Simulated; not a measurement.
# Collinear magnetic orders of NaGdSe2

Aim: find out whether NaGdSe2 carries moments, and which collinear order costs least.

Calculated with an electronic-structure code; LDA with U = 6 eV on Gd f; plane-wave spin-polarised DFT, collinear, default PAW files, self-consistent single point.

In doubt: couplings from runs with rigid moments are approximate, which bears on exchange couplings and what follows from them.

### 1. The structure

It takes space group R-3m (No. 166, trigonal). Conventional cell: a = 4.171 Å, b = 4.171 Å, c = 20.737 Å, α = 90.00°, β = 90.00°, γ = 120.00°. Na has 6 Se at 3.03 Å nearest. Nearest to Gd lie 6 Se at 2.90 Å. Nearest to Se lie 3 Gd at 2.90 Å and 3 Na at 3.03 Å. Farther neighbours and most contacts between anions are not listed.

### 2. Run 1 (ferro +)

A self-consistent run from these starting moments shows which magnetic state they lead to.

All moments start parallel, the simplest order.

input.yaml reads:

```yaml
crystal:
  lattice:
    - [2.0853537864, 1.20397957, 6.9123453563]
    - [-2.0853537864, 1.20397957, 6.9123453563]
    - [0.0, -2.4079591399, 6.9123453563]
  atoms:
    - { symbol: Na, position: [0.5, 0.5, 0.5] }
    - { symbol: Gd, position: [0.0, 0.0, 0.0], spin: 7.0 }
    - { symbol: Se, position: [0.74453381, 0.74453381, 0.74453381] }
    - { symbol: Se, position: [0.25546619, 0.25546619, 0.25546619] }
magnetization:
  spin_polarized: true
kpoints:
  mp_grid: { grid: [8, 8, 8] }
hamiltonian:
  xc: lda
  hubbard:
    sites: [{ species: Gd, l: f, u_eff: 6.0 }]
    projectors: ortho-atomic
scf:
  occupations: { method: fermi_dirac, width: 0.05 }
  lower_state_search: "off"
checkpoint:
  write: ground.run
  compress: false
  write_wavefunctions: false
  write_every: 100000
```

Started as:

```console
$ dft run input.yaml --threads 4 --pin off --max-ram 8192MiB --backend cpu --events-out ev --progress --plain --runs-dir out
```

Numbers of over 12 decimals in the logs are rounded to 6 here.

Log:

```text
basis.fft_grid_basis auto: the FFT boxes are laid along the combinations [[1, 0, -1], [0, 1, -1], [0, 0, 1]] of the cell's own vectors, 4.171, 4.171 and 7.320 Å long. The dense box has 30×30×50 points. Along the cell's own vectors, as sized, it would have 50×50×50, 2.78 times as many. Of the 12 symmetry operations that the crystal satisfies within crystal.symmetry.tolerance (time reversal apart; of a slab, those that [...]
Engine: dft, x86_64-unknown-linux-gnu
Pseudopotentials: kind: paw
Pseudopotential: Na, paw, valence charge 9, recommended cutoff 420 eV (normal), Na.paw
Pseudopotential: Gd, paw, valence charge 18, recommended cutoff 420 eV (normal), Gd.paw
Pseudopotential: Se, paw, valence charge 16, recommended cutoff 420 eV (normal), Se.paw
Functional definition: SPW92
  exchange = slater_x
  correlation = pw_c
Crystal: 4 atoms, lattice volume = 104.130 Å³
Basis set: ecut = 420 eV, 2015 PW (Γ), FFT grids on a1−a3, a2−a3, a3
Bands: 40, of which v1, the nominal top of the filled ones, is band 30 counted from 1 (29 counted from 0)
Symmetry: 12 space group operations
Space group: R-3m (ITA 166), of the structure as read, at distance tolerance 4.7e-5 Å
Magnetic group: BNS 166.97 (UNI 1327), of the structure as read, at distance tolerance 4.7e-5 Å
k-points: 65 of 512
Non-local potential: Na, projectors of the file, l = 0: 3, l = 1: 2, l = 2: 1
Non-local potential: Gd, projectors of the file, l = 0: 3, l = 1: 2, l = 2: 2, l = 3: 3
Non-local potential: Se, projectors of the file, l = 0: 2, l = 1: 2, l = 2: 3, l = 3: 1
PAW form: soft (Blöchl's): semilocal exchange-correlation on the pseudo side does not see the compensation charge
PAW frozen core: Na, regenerated for the run's functional, and the local potential with it (the file was generated under x = pbe(κ = 0.804, μ = 0.219515), c = pbe(β = 0.066725))
PAW frozen core: Gd, regenerated for the run's functional, and the local potential with it (the file was generated under x = pbe(κ = 0.804, μ = 0.219515), c = pbe(β = 0.066725))
PAW frozen core: Se, regenerated for the run's functional, and the local potential with it (the file was generated under x = pbe(κ = 0.804, μ = 0.219515), c = pbe(β = 0.066725))
PAW one-centre angular grid: Na, 110 points (default); XC on 64 Gauss nodes
PAW one-centre angular grid: Gd, 590 points (default); XC on 64 Gauss nodes
PAW one-centre angular grid: Se, 590 points (default); XC on 64 Gauss nodes
Initial density: superposition of atomic densities (chi_scale 0.1, normalization cell, long waves kept (reshape's long-wave potential 0.02 eV rms))
Starting moments: Σ|m| = 7 μB on 1 of 4 sites
Initial wavefunctions: pseudopotential atomic-orbital guess
Functional: x = slater, c = lda
SCF iter   1: F=—  HF=-21366.304906 eV  |F-HF|=—  |Δ(HF+E_count)|=         —  Δρ=1.56e-1 (↑1.56e-1 ↓7.58e-2)  dr2=5.99e1  dr2_m=6.40e0  M=5.517 μB ∫|m|=5.647 μB  β_m=0.30  ethr=3.10e-3  ⟨swp⟩=6.1  Hψ=21506  notcnv=0  defer=1
preconditioner: auto → Kerker (q_TF=auto, 2.482 Å⁻¹)  [metal: Δε(μ)=0.006 eV  Ē_g=8.380 eV  σ=0.050 eV  W_gap=0.03  n_scr=28 (ndim 8)  ℏωp=17.5 eV  f_vac=0.001  D(μ)=15.85/eV (n_scr^D=256)]
spin=Collinear: Kerker preconditioning applied to the charge; magnetization (m = ρ↑ − ρ↓) channel mixes plain (no charge-response kernel on spin).
SCF iter   2: F=—  HF=-21367.658433 eV  |F-HF|=—  |Δ(HF+E_count)|=    1.35e0  Δρ=1.59e-1 (↑9.05e-2 ↓1.59e-1)  dr2=4.10e0  dr2_m=1.46e1  M=7.000 μB ∫|m|=7.378 μB  β_m=1.00  ethr=3.10e-3  ⟨swp⟩=4.2  Hψ=12371  notcnv=0  defer=227
preconditioner: auto → Resta (q_TF=auto, 2.482 Å⁻¹)  ε∞=4.9  [insulator: Δε(μ)=1.094 eV  Ē_g=8.860 eV  σ=0.050 eV  W_gap=1.00  n_scr=28 (ndim 8)  ℏωp=17.5 eV  f_vac=0.000  D(μ)=0.00/eV (n_scr^D=0)  ε∞_Penn≈4.9]
spin=Collinear: Resta preconditioning applied to the charge; magnetization (m = ρ↑ − ρ↓) channel mixes plain (no charge-response kernel on spin).
SCF iter   3: F=—  HF=-21362.879824 eV  |F-HF|=—  |Δ(HF+E_count)|=    4.78e0  Δρ=3.33e-2 (↑1.32e-2 ↓3.33e-2)  dr2=1.21e0  dr2_m=1.78e-1  M=7.000 μB ∫|m|=7.324 μB  β_m=1.00  ethr=3.10e-3  ⟨swp⟩=3.9  Hψ=12169  notcnv=0  defer=232
SCF iter   4: F=—  HF=-21364.308804 eV  |F-HF|=—  |Δ(HF+E_count)|=    1.43e0  Δρ=7.64e-3 (↑7.64e-3 ↓6.35e-3)  dr2=1.02e-1  dr2_m=1.42e-2  M=7.000 μB ∫|m|=7.217 μB  β_m=0.30  ethr=2.06e-3  ⟨swp⟩=4.3  Hψ=12918  notcnv=0  defer=383
Mixer restart at iter 4: flushing history
spin-set hold released at iteration 4 (site moments contracting): the magnetisation degrees of freedom join the quasi-Newton model from the next iteration; the mixer history was flushed
SCF iter   5: F=—  HF=-21365.386777 eV  |F-HF|=—  |Δ(HF+E_count)|=    1.08e0  Δρ=5.75e-3 (↑4.28e-3 ↓5.75e-3)  dr2=6.25e-2  dr2_m=3.83e-3  M=7.000 μB ∫|m|=7.236 μB  β_m=0.61  ethr=1.73e-4  ⟨swp⟩=3.9  Hψ=9626  notcnv=0  defer=406
SCF iter   6: F=—  HF=-21366.525413 eV  |F-HF|=—  |Δ(HF+E_count)|=    1.14e0  Δρ=2.82e-3 (↑2.22e-3 ↓2.82e-3)  dr2=3.49e-2  dr2_m=1.98e-4  M=7.000 μB ∫|m|=7.225 μB  β_m=0.53  ethr=1.06e-4  ⟨swp⟩=3.1  Hψ=9307  notcnv=0  defer=393
SCF iter   7: F=—  HF=-21366.494678 eV  |F-HF|=—  |Δ(HF+E_count)|=   3.07e-2  Δρ=1.16e-3 (↑1.16e-3 ↓1.06e-3)  dr2=2.15e-3  dr2_m=8.22e-4  M=7.000 μB ∫|m|=7.221 μB  β_m=0.76  ethr=5.92e-5  ⟨swp⟩=3.4  Hψ=9929  notcnv=0  defer=370
SCF iter   8: F=—  HF=-21366.494182 eV  |F-HF|=—  |Δ(HF+E_count)|=   4.96e-4  Δρ=3.54e-4 (↑3.54e-4 ↓2.98e-4)  dr2=4.84e-4  dr2_m=2.43e-5  M=7.000 μB ∫|m|=7.219 μB  β_m=0.88  ethr=3.64e-6  ⟨swp⟩=2.2  Hψ=8079  notcnv=0  defer=348
SCF iter   9: F=—  HF=-21366.494158 eV  |F-HF|=—  |Δ(HF+E_count)|=   2.37e-5  Δρ=9.60e-5 (↑9.60e-5 ↓8.50e-5)  dr2=5.48e-5  dr2_m=8.74e-7  M=7.000 μB ∫|m|=7.219 μB  β_m=0.84  ethr=8.21e-7  ⟨swp⟩=2.0  Hψ=8461  notcnv=0  defer=348
SCF iter  10: F=—  HF=-21366.494134 eV  |F-HF|=—  |Δ(HF+E_count)|=   2.39e-5  Δρ=4.31e-5 (↑4.31e-5 ↓3.90e-5)  dr2=1.22e-5  dr2_m=1.17e-7  M=7.000 μB ∫|m|=7.219 μB  β_m=0.85  ethr=9.28e-8  ⟨swp⟩=2.0  Hψ=8737  notcnv=0  defer=345
SCF iter  11: F=—  HF=-21366.494132 eV  |F-HF|=—  |Δ(HF+E_count)|=   2.58e-6  Δρ=1.26e-5 (↑1.26e-5 ↓1.18e-5)  dr2=1.07e-6  dr2_m=9.63e-9  M=7.000 μB ∫|m|=7.219 μB  β_m=0.85  ethr=2.07e-8  ⟨swp⟩=2.0  Hψ=8564  notcnv=0  defer=345
SCF iter  12: F=-21366.494132 eV  HF=-21366.494132 eV  |F-HF|=1.45e-8  |Δ(HF+E_count)|=   8.06e-8  Δρ=3.67e-6 (↑3.28e-6 ↓3.67e-6)  dr2=7.05e-8  dr2_m=2.99e-10  M=7.000 μB ∫|m|=7.219 μB  ethr=1.69e-10  ⟨swp⟩=9.1  Hψ=23206  notcnv=0
SCF 1 converged in 12 iterations: F = -21366.494132 eV  dr2 = 7.05e-8
  greatest PAW one-centre occupation: 1.000 electrons in one spin orbital (limit 2), on the Se atom at site 3 (counted from 0), in its partial waves of l = 2
SCF converged after 12 iterations
Magnetization: 7.0000 μB (33.0000 up, 26.0000 down)
Absolute magnetization: 7.2145 μB (∫|ρ↑−ρ↓|, with the PAW one-centre terms)
Spin contamination: 0.0118 ħ² per cell (⟨S²⟩ above its minimum at these occupations)
Per-site moments (μB) at R_I (Å): [(-0.00410225, 1.250437), (7.005548, 1.195939), (-0.039652, 1.195939), (-0.039652, 1.195939)]
Free energy (F): -21366.494132 eV
Harris-Foulkes:  -21366.494132 eV  (|F-HF|=1.45e-8)
Internal energy: -21366.494132 eV  (E = F + TS)
E sigma→0 (E₀):  -21366.494132 eV
Entropy (-TS):   -0.000000 eV (-0.000 meV/atom)
Fermi energy:    7.981695 eV
--- Per-component energies (eV) ---
  E_band       = -1067.199453
  E_kinetic    = 765.313520
  E_local      = -8629.055426  (includes V_loc(G=0)·N_el)
  E_nonlocal   = -771.082313
  E_hartree    = 3904.722039
  E_xc         = -479.233942
  E_vxc        = -502.407000  (∫ρ·V_xc dr)
  E_hubbard    = 0.144666  (on-site DFT+U / exact-exchange correction)
  E_vhub       = -20.815589  (the Hubbard potential's part of the band-sum identity)
  E_paw        = -10141.964646  (= ΣΔE_a)
  E_vpaw       = 281.408082  (= ΣTr[D̂ρ^β])
  E_aug_tail   = -0.001226  (compensation charges beyond the density's cutoff)
  E_ewald      = -6021.191451
  E_core_change = 5.854648  (= ΣΔE_core)
  E_smearing   = -0.000000  (= −TS)
  E_closure    = 0.000000  (closes the sum)
  Σ components = -21366.494132   (vs F -21366.494132, Δ=0.00e0)
Occupation matrices written to <dir>
```

Run time: 7 s. Hardware: 4 threads of AMD EPYC 7R43, shared host; peak memory 0.79 GiB.

The column dr2 measures how far the density is from self-consistency, as an energy; F and HF (Harris–Foulkes) agree once it is small.

Site moment by atom:

| atom | site moment (μB) |
| --- | --- |
| Na1 | 0.00 |
| Gd2 | 7.01 |
| Se3 | -0.04 |
| Se4 | -0.04 |

The run ends ferromagnetic, with moments up to 7.01 μB.

### 3. Start 2: antiferro q=(0,0,1/2) +−

Wavevectors q are in fractions of the reciprocal vectors of the first cell as typed.

Opposed moments come next; the k mesh has the same density, so that energies compare.

The cell is doubled to 8 atoms to hold this order.

input.yaml, the sections that differ from step 2:

```yaml
crystal:
  lattice:
    - [2.0853537864, 1.20397957, 6.9123453563]
    - [-2.0853537864, 1.20397957, 6.9123453563]
    - [0.0, -4.8159182798, 13.8246907126]
  atoms:
    - { symbol: Na, position: [0.5, 0.5, 0.25] }
    - { symbol: Na, position: [0.5, 0.5, 0.75] }
    - { symbol: Gd, position: [0.0, 0.0, 0.0], spin: 7.0 }
    - { symbol: Gd, position: [0.0, 0.0, 0.5], spin: -7.0 }
    - { symbol: Se, position: [0.74453381, 0.74453381, 0.372266905] }
    - { symbol: Se, position: [0.74453381, 0.74453381, 0.872266905] }
    - { symbol: Se, position: [0.25546619, 0.25546619, 0.127733095] }
    - { symbol: Se, position: [0.25546619, 0.25546619, 0.627733095] }
kpoints:
  mp_grid: { grid: [8, 8, 4] }
# magnetization, hamiltonian, scf, checkpoint: as in step 2
```

Log:

```text
[...]
Crystal: 8 atoms, lattice volume = 208.260 Å³
Basis set: ecut = 420 eV, 4047 PW (Γ), FFT grids on a1−a2, a2, −a1−a2+a3
Bands: 80, of which v1, the nominal top of the filled ones, is band 59 counted from 1 (58 counted from 0)
Symmetry: 4 space group operations
[...]
k-points: 78 of 256
[...]
Starting moments: Σ|m| = 14 μB on 2 of 8 sites
Starting magnetic order: antiferromagnet; a translation exchanges its spin sublattices: spin-degenerate at every k-point
[...]
SCF iter   1: F=—  HF=-42732.768294 eV  |F-HF|=—  |Δ(HF+E_count)|=         —  Δρ=1.23e-1 (↑1.23e-1 ↓1.23e-1)  dr2=1.24e2  dr2_m=1.24e1  M=0.000 μB ∫|m|=11.246 μB  β_m=0.30  ethr=3.10e-3  ⟨swp⟩=6.0  Hψ=25015  notcnv=0  defer=115
[...]
SCF iter  13: F=-42732.989884 eV  HF=-42732.989884 eV  |F-HF|=6.26e-10  |Δ(HF+E_count)|=   3.57e-8  Δρ=6.85e-7 (↑6.85e-7 ↓6.85e-7)  dr2=4.65e-9  dr2_m=2.55e-10  M=0.000 μB ∫|m|=14.349 μB  ethr=8.47e-11  ⟨swp⟩=11.3  Hψ=25100  notcnv=0
SCF 1 converged in 13 iterations: F = -42732.989884 eV  dr2 = 4.65e-9
[...]
SCF converged after 13 iterations
Magnetization: 0.0000 μB (59.0000 up, 59.0000 down)
Absolute magnetization: 14.3476 μB (∫|ρ↑−ρ↓|, with the PAW one-centre terms)
[...]
Per-site moments (μB) at R_I (Å): [(3.3015830057424536e-16, 1.250437), (-3.4458468948208083e-16, 1.250437), (7.008407, 1.195939), (-7.008407, 1.195939), (0.012561, 1.195939), (-0.012561, 1.195939), (-0.012561, 1.195939), (0.012561, 1.195939)]
Free energy (F): -42732.989884 eV
[...]
Internal energy: -42732.989884 eV  (E = F + TS)
E sigma→0 (E₀):  -42732.989884 eV
Fermi energy:    8.033492 eV
[...]
Occupation matrices written to <dir>
```

Wall time 22 s (4 threads); peak memory 2.2 GiB; 85 s of CPU time.

Site moment by atom:

| atom | site moment (μB) |
| --- | --- |
| Na1 | 0.00 |
| Na2 | 0.00 |
| Gd3 | 7.01 |
| Gd4 | -7.01 |
| Se5 | 0.01 |
| Se6 | -0.01 |
| Se7 | -0.01 |
| Se8 | 0.01 |

The run ends antiferromagnetic, with moments up to 7.01 μB, 0.203 meV an atom below the first run in free energy.

### 4. The states side by side

Lowest of the starts tried; no proof of the ground state. Ranking, by row:

| typed order | final state | order kept | energy over the lowest (meV an atom) | energy (meV a magnetic atom) | largest moment (μB) | net moment (μB a cell) | atoms |
| --- | --- | --- | --- | --- | --- | --- | --- |
| antiferro q=(0,0,1/2) +- | antiferromagnetic | yes | 0 | 0 | 7.008 | 0 | 8 |
| ferro + | ferromagnetic | yes | 0.203 | 0.81 | 7.006 | 7 | 4 |

### 5. Results

- lowest state found: antiferromagnetic (typed antiferro q=(0,0,1/2) +−)
- largest site moment in that state: 7.01 μB
- net moment a cell in that state: 0 μB
- next state: ferromagnetic, 0.810 meV a magnetic atom higher

In words: Of the runs that finished, the antiferromagnetic state from the start «antiferro q=(0,0,1/2) +−» lies lowest, with moments up to 7.01 μB, 0.81 meV a magnetic atom below the next, a ferromagnetic state. The two lowest states lie so close that the mesh, the functional or spin–orbit coupling could swap them. The moments on Gd change by no more than 1 % between the orders, so they keep their size. A coupling run on the lowest state with moments reads a negative rotation (-0.30 meV a cell at q = (0.12, -0.12, 0.00) of its cell, a point of a coarse mesh), so another order, collinear or not, may lie lower; for orders in the ranking the self-consistent energies outweigh this reading.

What this leaves open: Only 2 distinct end states were reached, which is no proof of the ground state: further patterns and wavevectors are not in the ranking. The cell is a computed entry of a database, at its computed volume; whether it is the phase that this substance takes at low temperature was not checked, so the results belong to this structure alone. The program's own search for lower states was off in the run that this rests on. The 4f shell is half filled, so it carries no orbital moment to first order.

[Logs and program files are shortened in this print: banners, set-up blocks, solver, clock and traceback lines can be left out without a mark of their own.]

[Logs are printed without paths, hosts, clocks, repeated set-up lines and the standing remarks that a program may print on its own settings, such as how far it seeks lower states.]

[Hosts, paths, dates, database ids (printed as entryN), source tags and the programs' standing remarks are cut or masked in the printed files.]

[Where a cell is said to come from a database of computed structures, the database is the Materials Project.]
